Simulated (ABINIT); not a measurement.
# CaS (Oldhamite): G0W0 with ABINIT, start to end, part 3 of 3

Aim: the G0W0 gap of CaS (Oldhamite) on PBE, step by step.

ABINIT 10.8.3; PBE and many-body steps on it, plane waves. Known limits of the many-body steps: not at the basis limit.

So far. Step 4 (Empty states on the mesh, 6×6×6 mesh, 140 bands): On this mesh the gap is 2.353 eV. Step 5 (Screening, 6×6×6 mesh, 132 bands, screening to 179.6 eV): Local fields lower ε∞ by 15 %.

The database entry behind the starting cell differs from later determinations by our own check (0.1 to 0.3 % short, probably kX units), so it need not match the best structure at ambient conditions.

## 6. Self-energy, 6×6×6 mesh, 132 bands, screening to 179.6 eV

The self-energy is evaluated for the states that the input lists, and the levels follow from it, in one-shot runs by the linearised quasiparticle equation.

This step: G0W0 on PBE, plane waves, norm-conserving pseudopotentials.

run.abi

```
acell 3*1.0 Angstrom
rprim 
  -0.000000000000 2.843000000000 2.843000000000
  2.843000000000 -0.000000000000 2.843000000000
  2.843000000000 2.843000000000 -0.000000000000
ntypat 2
znucl 20 16
natom 2
typat 1 2
xred 
  0.000000000000 0.000000000000 0.000000000000
  0.500000000000 0.500000000000 0.500000000000
pp_dirpath "pseudos"
pseudos "Ca.upf, S.upf"
ecut 28
ngkpt 6 6 6
nshiftk 1
shiftk 0 0 0
kptopt 1
chksymbreak 0
istwfk *1
occopt 1
irdwfk 1
optdriver 4
nband 132
gwcalctyp 0
ecutsigx 28
symsigma 1
nkptgw 2
kptgw 
  0.0000000000 0.0000000000 0.0000000000
  0.5000000000 0.5000000000 0.0000000000
bdgw 
  6 11
  7 10
ecuteps 6.6
irdscr 1
ppmodel 1
indata_prefix "in"
outdata_prefix "out"
tmpdata_prefix "tmp"
```

Started as:

```sh
$ OMP_NUM_THREADS=1 mpirun -n 4 abinit run.abi > log
```

Numbers of over 12 decimals in the logs are rounded to 6 here.

Log:

```text
.Version 10.8.3 of ABINIT. v10.8.2 released Aug 2026.

 Symmetries : space group Fm -3 m (#225); Bravais cF (face-center cubic)
[... echo of the input left out ...]
== DATASET  1 ==================================================================
-   mpi_nproc: 4, omp_nthreads: 1 (-1 if OMP is not activated)

--- !DatasetInfo
iteration_state: {dtset: 1, }
dimensions: {natom: 2, nkpt: 16, mband: 132, nsppol: 1, nspinor: 1, nspden: 1, mpw: 2210, }
cutoff_energies: {ecut:  28.0, pawecutdg:  -1.0, }
electrons: {nelect:   1.60000000E+01, charge:   0.00000000E+00, occopt:   1.00000000E+00, tsmear:   1.00000000E-02, }

 SIGMA: Calculation of the GW corrections

 Based on a program developped by R.W. Godby, V. Olevano, G. Onida, and L. Reining.
 Incorporated in ABINIT by V. Olevano, G.-M. Rignanese, and M. Torrent.
.Using double precision arithmetic ; gwpc =  8

[... cell and pseudopotentials left out ...]
--------------------------------------------------------------------------------

 ==== K-mesh for the wavefunctions ====
 Number of points in the irreducible wedge :    16
[... list of points left out ...]
 Together with 48 symmetry operations and time-reversal symmetry
 yields   216 points in the full Brillouin Zone.

 ==== Q-mesh for screening function ====
 Number of points in the irreducible wedge :    16
[... list of points left out ...]
 Together with 48 symmetry operations and time-reversal symmetry
 yields   216 points in the full Brillouin Zone.

 vcoul_init : cutoff-mode = AUXILIARY_FUNCTION
 q-points for optical limit:   1
     1)      0.000010    0.000020    0.000030
 setmesh: FFT mesh size selected  =    40x   40x   40
          total number of points  =        64000

 Number of electrons calculated from density =   16.0000; Expected =   16.0000
 average of density, n =  0.051590
 r_s =    1.6664
 omega_plasma =   21.9097 [eV]

 === KS Band Gaps ===
  >>>> For spin  1
   Minimum direct gap =   3.1624 [eV], located at k-point      :   0.5000  0.5000  0.0000
   Fundamental gap    =   2.3533 [eV], Top of valence bands at :   0.0000  0.0000  0.0000
                                       Bottom of conduction at :   0.5000  0.5000  0.0000
 SIGMA fundamental parameters:
 PLASMON POLE MODEL  1
 number of plane-waves for SigmaX                 2133
 number of plane-waves for SigmaC and W            259
 number of plane-waves for wavefunctions          2133
 number of bands                                   132
 number of independent spin polarizations            1
 number of spinorial components                      1
 number of k-points in IBZ                          16
 number of q-points in IBZ                          16
 number of symmetry operations                      48
 number of k-points in BZ                          216
 number of q-points in BZ                          216
 number of frequencies for dSigma/dE                 9
 frequency step for dSigma/dE [eV]                0.25
 number of omega for Sigma on real axis              0
 max omega for Sigma on real axis  [eV]           0.00
 zcut for avoiding poles [eV]                     0.10

 EPSILON^-1 parameters (SCR file):
 dimension of the eps^-1 matrix on file            259
 dimension of the eps^-1 matrix used               259
 number of plane-waves for wavefunctions          2133
 number of bands                                   132
 number of q-points in IBZ                          16
 number of frequencies                               2
 number of real frequencies                          1
 number of imag frequencies                          1

 matrix elements of self-energy operator (all in [eV])

 Perturbative Calculation

--- !SelfEnergy_ee
iteration_state: {dtset: 1, }
kpoint     : [   0.000,    0.000,    0.000, ]
spin       : 1
KS_gap     :    4.163
QP_gap     :    6.564
Delta_QP_KS:    2.401
data: !SigmaeeData |
     Band     E0 <VxcDFT>   SigX SigC(E0)      Z dSigC/dE  Sig(E)    E-E0       E
        6   4.216 -13.121 -16.165   1.627   0.782  -0.278 -14.230  -1.108   3.107
        7   4.216 -13.121 -16.165   1.627   0.782  -0.278 -14.230  -1.108   3.107
        8   4.216 -13.121 -16.165   1.627   0.782  -0.278 -14.230  -1.108   3.107
        9   8.379 -12.202  -6.230  -4.375   0.809  -0.235 -10.910   1.293   9.671
       10   8.379 -12.202  -6.230  -4.375   0.809  -0.235 -10.910   1.293   9.671
       11   8.379 -12.202  -6.230  -4.375   0.809  -0.235 -10.910   1.293   9.671

--- !SelfEnergy_ee
iteration_state: {dtset: 1, }
kpoint     : [   0.500,    0.500,    0.000, ]
spin       : 1
KS_gap     :    3.162
QP_gap     :    5.153
Delta_QP_KS:    1.991
data: !SigmaeeData |
     Band     E0 <VxcDFT>   SigX SigC(E0)      Z dSigC/dE  Sig(E)    E-E0       E
        7   3.407 -12.647 -16.072   1.885   0.780  -0.282 -13.848  -1.202   2.205
        8   3.407 -12.647 -16.072   1.885   0.780  -0.282 -13.848  -1.202   2.205
        9   6.569 -10.205  -5.492  -3.751   0.819  -0.220  -9.417   0.789   7.358
       10   9.816 -15.060  -8.148  -4.610   0.802  -0.247 -13.214   1.846  11.662

== END DATASET(S) ==============================================================
================================================================================

 -outvars: echo values of variables after computation  --------
           etotal      0.0000000000E+00
            nband         132
             nkpt          16
          spgroup         225
 [... the other variables as echoed above ...]

 Calculation completed.
```

Run time: 27 s. Hardware: 4 MPI ranks of Arm Neoverse V1, shared host; peak memory 1.4 GiB.

This step gave:

```yaml
g0w0_gap_on_the_points_computed: 4.251 eV
starting_gap_on_the_mesh: 2.353 eV
k_of_the_valence_top: 0, 0, 0
k_of_the_conduction_bottom: 0.5, 0.5, 0
z_at_the_valence_top: 0.782
z_at_the_conduction_bottom: 0.819
least_direct_g0w0_gap_on_the_computed_points: 5.153 eV
```

The gap on the mesh goes from 2.35 eV to 4.25 eV, a correction of +1.90 eV.

Limits: finite bands, cutoff and mesh. v1 is the top filled band, c1 the lowest empty one. The levels before and after the correction (eV, zero at the valence-band top of each column):

```csv
,conduction bottom,valence top
Kohn-Sham,2.35,0.00
G0W0,4.25,0.00
```

```
                       level  energy (eV)
Kohn-Sham            Γ v3-v1        0.000
Kohn-Sham            Γ c1-c3        4.163
Kohn-Sham  (0.5 0.5 0) v2-v1       -0.809
Kohn-Sham     (0.5 0.5 0) c1        2.353
Kohn-Sham     (0.5 0.5 0) c2        5.600
     G0W0            Γ v3-v1        0.000
     G0W0            Γ c1-c3        6.564
     G0W0  (0.5 0.5 0) v2-v1       -0.902
     G0W0     (0.5 0.5 0) c1        4.251
     G0W0     (0.5 0.5 0) c2        8.555
```

## 7. Where the time went

Times are wall times on 4 MPI ranks of Arm Neoverse V1, shared host, good to a factor of about two.

| step | time | share | memory (GiB) |
| --- | --- | --- | --- |
| ground state | 6.7 s | 2 % | 0.28 |
| bands along the symmetry lines | 12 s | 5 % | 0.26 |
| empty states on the mesh | 46 s | 17 % | 1.3 |
| screening | 3 min | 66 % | 1.2 |
| self-energy | 27 s | 10 % | 1.4 |

## 8. Results

| Item | Value |
| --- | --- |
| PBE gap | 2.35 eV, indirect |
| G0W0 gap on the mesh | 4.25 eV |
| GW settings | 6×6×6 mesh, 132 bands, screening to 179.6 eV, Godby-Needs plasmon pole |
| known limits | not at the basis limit |

In words: G0W0 moves the gap on the mesh from 2.35 eV to 4.25 eV (+1.90 eV), with Z of 0.78 and 0.82 at the edges. Local fields lower the RPA ε∞ on this mesh from 5.54 to 4.71. Only 2 of the mesh's irreducible points were corrected, so a valley elsewhere could overtake. The dearest step here is «screening». Bands and cutoff are finite, so the gap is not at the basis limit. The miss can reach some tenths of an eV and take either sign; the mesh is an error of its own. In the G0W0 run levels were corrected at 2 k points alone, so a gap called «on the mesh» is the least over those, and an edge elsewhere would be missed.

[Paths, hosts, dates, memory and timing lines, banners, echoed tables and standing remarks are left out of the program output.]

[Logs are printed without paths, hosts, clocks, repeated set-up lines and the standing remarks that a program may print on its own settings, such as how far it seeks lower states.]

[Runs of the session that timed out or met a known fault of the program may be left out.]

[Hosts, paths, dates, database ids (printed as entryN), source tags and the programs' standing remarks are cut or masked in the printed files.]

[G0W0 gaps are taken among the corrected bands and points alone; a level outside them can change the order at an edge.]

[Where the unnamed code stands beside ABINIT at settings called matched, ABINIT's density can come from a denser mesh and the files from another edition; pairs whose starting gaps differed by over 0.03 eV were left out, so agreement reads better than it is.]
